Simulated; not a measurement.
# Pb_Ca (−1) in a 54-atom cell of CaO (Fm-3m), part 2 of 2

Wanted: the geometry of Pb_Ca at charge −1 in CaO (Fm-3m), and the states that it brings. We take a cell of 54 host atoms with 1 Ca taken out and 1 Pb put in.

Plane-wave PAW DFT, r2SCAN; relaxation and single points of a defect supercell at fixed charge in a uniform background.

So far: The structure; Relaxing the atoms, r2SCAN.

## 3. Single point on the relaxed structure

Level of this step: plane-wave PAW DFT, r2SCAN; single point of a charged defect supercell on the structure relaxed with r2SCAN; PAW set soft_1.

The relaxed structure is kept and the sampling changed to a 2×2×2 shifted mesh. This run also reports how far each state near the gap is spread, and the spin density at the nuclei.

The sampling is now a 2×2×2 shifted mesh.

The input, qm1_M1.point/input.yaml:

```yaml
crystal:
  checkpoint: "../qm1_M1.relax.run"
  host: checkpoint
total_charge: -1
basis:
  ecutwfc: 500
  xc_grid: 2
hamiltonian:
  xc: r2scan
  pseudopotentials: { kind: paw, paw: { folder: soft_1 } }
kpoints:
  mp_grid: { grid: [2, 2, 2], shift: [0.5, 0.5, 0.5] }
magnetization:
  spin_polarized: true
  initial_magnetization: 1
  spin_locking: { lock_magnetization: hard }
scf:
  occupations: { method: fermi_dirac, width: 0.01 }
  max_iter: 60
output:
  forces: true
  eigenvalues: true
  charged_corrections:
    epsilon: 3.85
    static_epsilon: 16.67
    defect_position: [0.666667, 0.666667, 0.333333]
  eigenstates: { localisation: true }
  populations: true
  efg: {}
  band_densities: [{ bands: [v1, v1] }, { bands: [c1, c1] }]
  write_density: true
  write_potential: true
  volumetric_format: npy
checkpoint:
  read: "../qm1_M1.relax.run"
  write: "../qm1_M1.point.run"
  compress: false
  write_wavefunctions: false
  write_every: 100000
```

The run is started by

```console
> dft run input.yaml --threads 4 --pin off --max-ram 7536MiB --backend cpu --events-out ev --progress --plain --runs-dir out
```

Numbers of over 12 decimals in the logs are rounded to 6 here.

Log:

```text
[...]
crystal.checkpoint: the structure is that of <dir>, a `relax` run, at its step 6: its result, under r2scan at a charge of -1 e; 54 atoms read, 0 with a starting moment; crystal.structure_sha256 for this input is
Pb: output.efg is read without spin–orbit coupling, which moves field gradients at and beside such atoms by some per cent and up to a factor of two; PAW files take it under magnetization.noncollinear and magnetization.spin_orbit
[...]
Crystal: 54 atoms, lattice volume = 744.345 Å³
Basis set: ecut = 500 eV, 18883 PW (Γ), exchange–correlation on 150×150×150 points (8 copies of the dense FFT grid, shifted against one another)
Bands: 273, of which v1, the nominal top of the filled ones, is band 219 counted from 1 (218 counted from 0)
Symmetry: 1 space group operations
[...]
k-points: 4 of 8 (time reversal used)
[...]
Stability of the state it starts from, as read at its close in the collinear treatment: not read, because the mixer in use, unlike msr1, does not test its closes by its own steps (another_mixer); its run was given moments
Starting moments: Σ|m| = 1 μB on 54 of 54 sites; this step starts from the density that it was given
[...]
SCF iter  10: F=-74724.917703 eV  HF=-74724.917703 eV  |F-HF|=3.13e-9  |Δ(HF+E_count)|=   3.19e-9  Δρ=6.66e-7 (↑6.48e-7 ↓6.66e-7)  dr2=5.35e-9  dr2_τ=2.39e-10  dr2_m=3.75e-11  M=1.000 μB ∫|m|=1.112 μB  ethr=4.61e-12  ⟨swp⟩=6.5  Hψ=9868  notcnv=0
SCF 1 converged in 10 iterations: F = -74724.917703 eV  dr2 = 5.35e-9
[...]
this state was not tested for a lower state beside it, because the mixer in use, unlike msr1, does not test its closes by its own steps (another_mixer; see scf.mixing.algorithm and scf.lower_state_search)
SCF converged after 10 iterations
Magnetization: 1.0000 μB (219.0000 up, 218.0000 down)
Absolute magnetization: 1.1132 μB (∫|ρ↑−ρ↓|, with the PAW one-centre terms)
[...]
Per-site moments (μB) at R_I (Å): [(0.012350, 0.948932), (-0.00118051, 0.982789), (0.016419, 0.988805), [... 51 left out ...]
Free energy (F): -74724.917703 eV
[...]
Internal energy: -74724.917430 eV  (E = F + TS)
E sigma→0 (E₀):  -74724.917566 eV
Entropy (-TS):   -0.000273 eV (-0.005 meV/atom)
Fermi energy:    12.205187 (↑ 12.312499, ↓ 10.419697) eV
[...]
--- Forces (eV/Å), atoms counted from 1 ---
  atom   1  Ca     0.02560622     0.02174080    -0.05301199
  atom   2  O     -0.01150962    -0.01261542     0.02974746
  [... 10 atoms left out ...]
  atom  13  Ca    -0.01048040     0.00354506     0.01060980
  [... 14 atoms left out ...]
  atom  28  O     -0.00713147    -0.00173714     0.03597848
  [... 3 atoms left out ...]
  atom  32  O     -0.00707537     0.03662641    -0.00205204
  [... 1 atom left out ...]
  atom  34  O     -0.03451813     0.00839783     0.00736776
  [... 9 atoms left out ...]
  atom  44  O      0.03665339    -0.00780071    -0.00809628
  atom  45  Ca    -0.02044293     0.00624018    -0.02113152
  atom  46  O      0.00913226    -0.03627607     0.00236314
  [... 2 atoms left out ...]
  atom  49  Ca    -0.01954666    -0.02052432     0.00661018
  atom  50  O      0.00811612     0.00232001    -0.03659055
  atom  51  Pb     0.00088157     0.00046524     0.00116176
  [... 3 atoms left out ...]
  max |Σ_I F_I| component: 4.50e-2 eV/Å
--- PAW observables at the nuclei: V_zz in 10²¹ V/m², potentials from the cell's mean, atoms counted from 1 ---
  [... 24 lines on atoms farther from the defect left out ...]
  atom  13  Ca V_zz =    +0.608590   η = 0.6872   by run symmetry: allowed
            electrostatic potential = -2217.115027 V   contact ρ = 41613.935710 e/Å³   contact ρ_s (e/Å³): all electrons -0.030997, valence -0.008995
  [... 28 lines on atoms farther from the defect left out ...]
  atom  28  O  V_zz =    +1.186469   η = 0.0152   by run symmetry: allowed
[...]
atom  32  O  V_zz =    +1.185697   η = 0.0147   by run symmetry: allowed
[...]
atom  34  O  V_zz =    +1.187480   η = 0.0188   by run symmetry: allowed
[...]
atom  44  O  V_zz =    +1.182374   η = 0.0186   by run symmetry: allowed
[...]
atom  45  Ca V_zz =    +0.668759   η = 0.2504   by run symmetry: allowed
[...]
atom  46  O  V_zz =    +1.185783   η = 0.0149   by run symmetry: allowed
[...]
atom  49  Ca V_zz =    +0.671085   η = 0.2438   by run symmetry: allowed
[...]
atom  50  O  V_zz =    +1.186255   η = 0.0155   by run symmetry: allowed
[...]
atom  51  Pb V_zz =    -1.499143   η = 0.0158   by run symmetry: allowed
[...]
--- Charged-cell corrections in eV (Makov–Payne, q = -1.000 e, ε = 3.850 of the electrons, 16.670 with the ions) ---
[...]
E_corr1          = +0.595995  (monopole, q²α_M/2εL)
  F Makov-Payne    = n/a  (the rows are of the electrons' constant alone; dft place-levels tells what screens the charge)
[...]
--- Band table (eV; the first three rows and the last of 8) ---
[...]
[... further k-points left out ...]
--- Löwdin populations: 54 sites ---
  site symbol       q [e]    m [muB]
     0     Ca      8.3327     0.0009
     1      O      7.3687    -0.0021
  [... 10 atoms left out ...]
    12     Ca      8.3310     0.0009
  [... 14 atoms left out ...]
    27      O      7.2636     0.0001
  [... 3 atoms left out ...]
    31      O      7.2636     0.0001
  [... 1 atom left out ...]
    33      O      7.2636     0.0001
  [... 9 atoms left out ...]
    43      O      7.2637     0.0001
    44     Ca      8.3311     0.0010
    45      O      7.2636     0.0001
  [... 2 atoms left out ...]
    48     Ca      8.3311     0.0010
    49      O      7.2637     0.0001
    50     Pb     13.3869     0.0186
  [... 3 atoms left out ...]
  spilling = 0.019730 (of n_electrons = 437.000000)
--- Band densities, each state counted as filled ---
  window                                       electrons  max residual (eV)  cut levels
  bands: [v1, v1]                    1.000000 + 1.000000             3.5e-4           0
  bands: [c1, c1]                    1.000000 + 1.000000             3.4e-4           2
```

It took 4.4 min on 4 threads of Arm Neoverse V1, shared host; peak memory 5.4 GiB; 16 min of CPU time.

The column dr2 measures how far the density is from self-consistency, as an energy; F and HF (Harris–Foulkes) agree once it is small.

Under r2SCAN at a 2×2×2 shifted mesh the largest force component on this structure is 0.05 eV/Å.

From eigenstates.tsv, first k-point; energies on the run's zero. The participation number counts the atoms that a state is spread over, of 54; bands count from 0.

```csv
spin,band,energy (eV),occupation,participation,largest share on,share
down,212,7.204,1.00,27.9,O42,0.06
down,213,7.208,1.00,24.5,O22,0.05
down,214,7.320,1.00,28.6,O8,0.05
down,215,7.492,1.00,29.2,O14,0.04
down,216,7.492,1.00,29.2,O36,0.04
down,217,8.648,1.00,8.5,Pb51,0.20
down,218,12.325,0.00,46.0,Ca5,0.03
down,219,12.408,0.00,44.6,Ca5,0.03
down,220,12.408,0.00,44.5,Ca5,0.03
down,221,12.743,0.00,29.8,Pb51,0.11
down,222,12.850,0.00,41.7,Pb51,0.06
up,213,7.208,1.00,24.5,O22,0.05
up,214,7.319,1.00,28.6,O8,0.05
up,215,7.493,1.00,29.2,O14,0.04
up,216,7.493,1.00,29.2,O36,0.04
up,217,8.639,1.00,8.5,Pb51,0.20
up,218,12.265,0.99,45.7,Ca5,0.03
up,219,12.366,0.01,44.6,Ca5,0.03
up,220,12.367,0.00,44.5,Ca5,0.03
up,221,12.692,0.00,30.2,Pb51,0.10
up,222,12.811,0.00,42.5,Pb51,0.05
up,223,12.812,0.00,42.7,Pb51,0.05
```

Löwdin populations of the atoms near the centre, and their excess over far atoms of the same element, which can also hold differences between inequivalent host sites (the log counts sites from 0):

```csv
atom,distance from the centre (Å),electrons,excess
Pb51,0.00,13.387,-
O44,2.52,7.264,-0.105
O32,2.52,7.264,-0.106
O50,2.52,7.264,-0.105
O28,2.52,7.264,-0.106
O46,2.52,7.264,-0.106
O34,2.52,7.264,-0.106
Ca49,3.40,8.331,-0.004
```

The atoms' spheres hold 0.36 of the 1 μB, none over 0.02 μB.

Contact couplings A = (2/3) μ0 ge μB gN μN ρs / (2S h), for each element's most abundant magnetic isotope:

```csv
atom,isotope,distance from the centre (Å),contact spin density (e/Å³),A (MHz)
Pb51,207Pb,0.00,-0.740,-104.0
Ca5,43Ca,5.87,-0.0385,1.7
Ca25,43Ca,5.87,-0.0385,1.7
Ca31,43Ca,5.87,-0.0381,1.7
Ca3,43Ca,5.87,-0.0381,1.7
Ca17,43Ca,5.87,-0.0381,1.7
Ca27,43Ca,5.87,-0.0381,1.7
Ca41,43Ca,5.87,-0.0380,1.7
Ca43,43Ca,5.87,-0.0380,1.7
Ca47,43Ca,3.41,-0.0311,1.4
```

Spin density in the ac plane at fractional y = 0.667, through the centre, with atoms of Ca and Pb within 0.45 Å of it.

Ten even steps from '0' (0.12 × 1e-3 e/Å³) to '9' (5.21 × 1e-3 e/Å³), each cell a mean:
```
77953335998874323688864222246
88543333578864333357984211124
45422233334443333333554211122
23321223322222223322333222222
33332223432222223433233322333
54333334773211123775433333566
97433357786321123698753334689
99742247877742224778884323699
98842223567774333677764222479
88742211258643333346884222246
45432211234432222223454211223
23332211123321111222333321122
23333222223322100112233332222
54333345454332100001233334445
87433358878532210012123334787
88632237887643221034312223577
78953234887874323113300222357
76753333576675333321000112346
33333333333333333332100012233
22122233322222233332211011233
22112233332221123433222111233
42112235664322123675332222357
74222247889632223687653334567
77632237999953224778874323687
```
Columns run along a (10.2 Å), rows up along c (10.2 Å). Atoms in or near the plane, at fractional coordinates: Ca at (0.00, 0.00), Ca at (0.00, 0.33), Ca at (0.00, 0.67), Ca at (0.33, 0.00), Ca at (0.33, 0.33), Ca at (0.33, 0.67), Ca at (0.67, 0.00), Pb at (0.67, 0.33), Ca at (0.67, 0.67).

Electrostatic potential energy in the ac plane at fractional y = 0.667, through the centre, with atoms of Ca and Pb within 0.45 Å of it. With pseudopotentials it is smooth inside the atoms' cores, unlike the true potential.

Values in eV, 13 rows by 16 columns, each cell a mean:
```
-42 -16   8  10  -4 -37 -28   4  10   3 -28 -38  -3  10   8 -15
  4   4   9  11  10   6   3   8  11  11   8   3   6  10  11  10
  9  11  11   8   4   7  11  11   9   5   5  10  11  10   7   5
-23   5  11   3 -28 -33  -2  10   8 -15 -38 -12   9  10  -4 -36
-51 -14   9   8 -16 -50 -29   5  10  -3 -43 -44  -2  10   4 -31
 -6  -2   8  11   9  -2  -5   6  11  10   2  -7   2  10  11   6
 10  10  11  10   9  10  10  10   9   7   8   9  10  10   9   9
 -7   9  11   4 -16 -14   6  11   5 -19 -23  -6   9  10  -1 -20
-51  -9   9   6 -28 -55 -23   7   8 -19 -27 -29  -5   9   0 -42
-23 -10   8  11   4 -19 -17   4  10   5 -16 -27 -11   9  10  -2
  9   8  10  11  10   9   8   9  11  10   9   6   7  10  10  10
  4  11  11   6  -4   1   9  11   8  -1  -3   7  11  10   3  -4
-40  -1  10   4 -32 -48 -13   9   8 -16 -50 -26   6  10  -3 -44
```
Columns run along a (10.2 Å; values clipped at the 3rd and 97th percentile), rows up along c (10.2 Å). Atoms in or near the plane, at fractional coordinates: Ca at (0.00, 0.00), Ca at (0.00, 0.33), Ca at (0.00, 0.67), Ca at (0.33, 0.00), Ca at (0.33, 0.33), Ca at (0.33, 0.67), Ca at (0.67, 0.00), Pb at (0.67, 0.33), Ca at (0.67, 0.67).

Valence density in the ac plane at fractional y = 0.667, through the centre, with atoms of Ca and Pb within 0.45 Å of it. It is the smooth field of the valence electrons, not physical close to the nuclei.

Values in e/Å³, 13 rows by 16 columns, each cell a mean:
```
4.0 1.5 0.1 0.1 0.8 3.6 2.5 0.3 0.1 0.3 2.8 3.6 0.7 0.1 0.1 1.6
0.3 0.3 0.1 0.1 0.1 0.2 0.3 0.1 0.1 0.1 0.1 0.3 0.2 0.1 0.1 0.1
0.1 0.1 0.1 0.1 0.3 0.2 0.1 0.1 0.1 0.2 0.2 0.1 0.1 0.1 0.2 0.3
2.3 0.3 0.1 0.3 2.6 3.2 0.6 0.1 0.1 1.5 3.7 1.4 0.1 0.1 0.7 3.3
5.1 1.4 0.1 0.1 1.7 5.1 2.7 0.2 0.1 0.7 4.3 4.2 0.6 0.1 0.3 3.0
0.9 0.6 0.1 0.1 0.1 0.7 0.8 0.2 0.1 0.1 0.4 0.9 0.3 0.1 0.1 0.2
0.1 0.1 0.1 0.1 0.1 0.1 0.1 0.1 0.1 0.2 0.2 0.1 0.1 0.1 0.1 0.1
1.0 0.1 0.1 0.3 1.6 1.5 0.2 0.1 0.3 1.5 2.4 0.8 0.1 0.1 0.5 1.9
5.2 1.1 0.1 0.2 2.6 5.7 2.2 0.2 0.2 1.7 6.1 4.4 0.7 0.1 0.5 4.0
2.2 1.1 0.1 0.1 0.3 1.9 1.7 0.2 0.1 0.3 1.7 2.7 0.9 0.2 0.1 0.6
0.1 0.1 0.1 0.1 0.1 0.1 0.1 0.1 0.1 0.1 0.1 0.2 0.2 0.1 0.1 0.1
0.3 0.1 0.1 0.2 0.7 0.5 0.1 0.1 0.1 0.5 0.6 0.2 0.1 0.1 0.3 0.7
4.0 0.6 0.1 0.3 2.9 4.9 1.4 0.1 0.1 1.6 5.0 2.6 0.2 0.1 0.6 4.2
```
Columns run along a (10.2 Å), rows up along c (10.2 Å). Atoms in or near the plane, at fractional coordinates: Ca at (0.00, 0.00), Ca at (0.00, 0.33), Ca at (0.00, 0.67), Ca at (0.33, 0.00), Ca at (0.33, 0.33), Ca at (0.33, 0.67), Ca at (0.67, 0.00), Pb at (0.67, 0.33), Ca at (0.67, 0.67).

From the caveats of place-levels on the r2SCAN run of this state at a 2×2×2 shifted mesh, each cut to its opening words:

- charge −1 (1 μB): it parts from the run at its places by a charge that spreads by about 3.7 Å along one vector (1.4 Å or more is wide), by its potential at epsilon 3.85, taken [...]
- charge −1 (1 μB): a band-filling correction moves a carrier to the host's band edge, which changes its energy by -0.386 eV
- charge −1 (1 μB): its alignment with the host at atomic sites is doubtful: the cell is too small to show whether the defect's potential has decayed: take a larger one
- charge −1 (1 μB): its moments are held at its close (magnetization.spin_locking), by a field of 0.060 eV a Bohr magneton, and its energy and levels are of the state that this [...]
- charge −1 (1 μB): flagged: stability check not made

## 4. Outcome

| Item | Value |
| --- | --- |
| charge | −1 |
| total moment | 1.00 μB, locked in the input |
| energy gained in the first finished relaxation of this state as set up | 1.26 eV, from the randomly displaced start |
| largest displacement from the ideal sites | 0.12 Å |
| neighbours of Pb51 | O 2.52, O 2.52, O 2.52, O 2.52, O 2.52, O 2.52 Å |
| move of Pb51 off its site | 0.00 Å |
| states at the filling edge | highest filled above lowest empty |

At charge −1 the cell relaxes by 1.26 eV from its start (a figure that depends in part on that start) in its first finished relaxation; after the last one (r2SCAN) atoms stand up to 0.12 Å from the ideal sites. place-levels (r2SCAN) holds charge −1 at 1 μB, and puts (0/−1) at 4.23 eV (with band filling) above the valence top, with a gap of 4.20 eV. The energy fell by 1.261 eV from the randomly displaced start; against the sites as typed, O44 ends farthest off, by 0.12 Å, once the mean shift is taken out. Against a neutral run at the same places, place-levels reads the difference in charge as wide (3.71 Å where it is widest against the cell, wide from 1.44 Å); the carrier so read can be that of either run. Under r2SCAN at a 2×2×2 shifted mesh, the highest filled level lies above the lowest empty one, over k-points or spin channels, under a smearing of 0.01 eV. Under r2SCAN at a 2×2×2 shifted mesh, the place-levels run that reads this state adds a band-filling term of -0.39 eV, which it does where it finds carriers beyond a band edge of the host. Under r2SCAN the spin or a carrier reads as spread out; as far as it is, those hyperfine couplings shrink as the cell grows and aren't those of a centre alone. Keep in mind: r2SCAN makes the gap too small and tends to spread out bound carriers; spin–orbit coupling, which can matter with heavy atoms, is left out.

[Logs are printed without paths, hosts, clocks, repeated set-up lines and the standing remarks that a program may print on its own settings, such as how far it seeks lower states.]

[Hosts, paths, dates, database ids (printed as entryN), source tags and the programs' standing remarks are cut or masked in the printed files.]

[A defect's name tells the site on which it was built; relaxed atoms can leave that site.]

[For some hosts the program warned that the k-mesh of the response run may be too coarse for force constants and the static dielectric constant; such warnings are not shown here.]
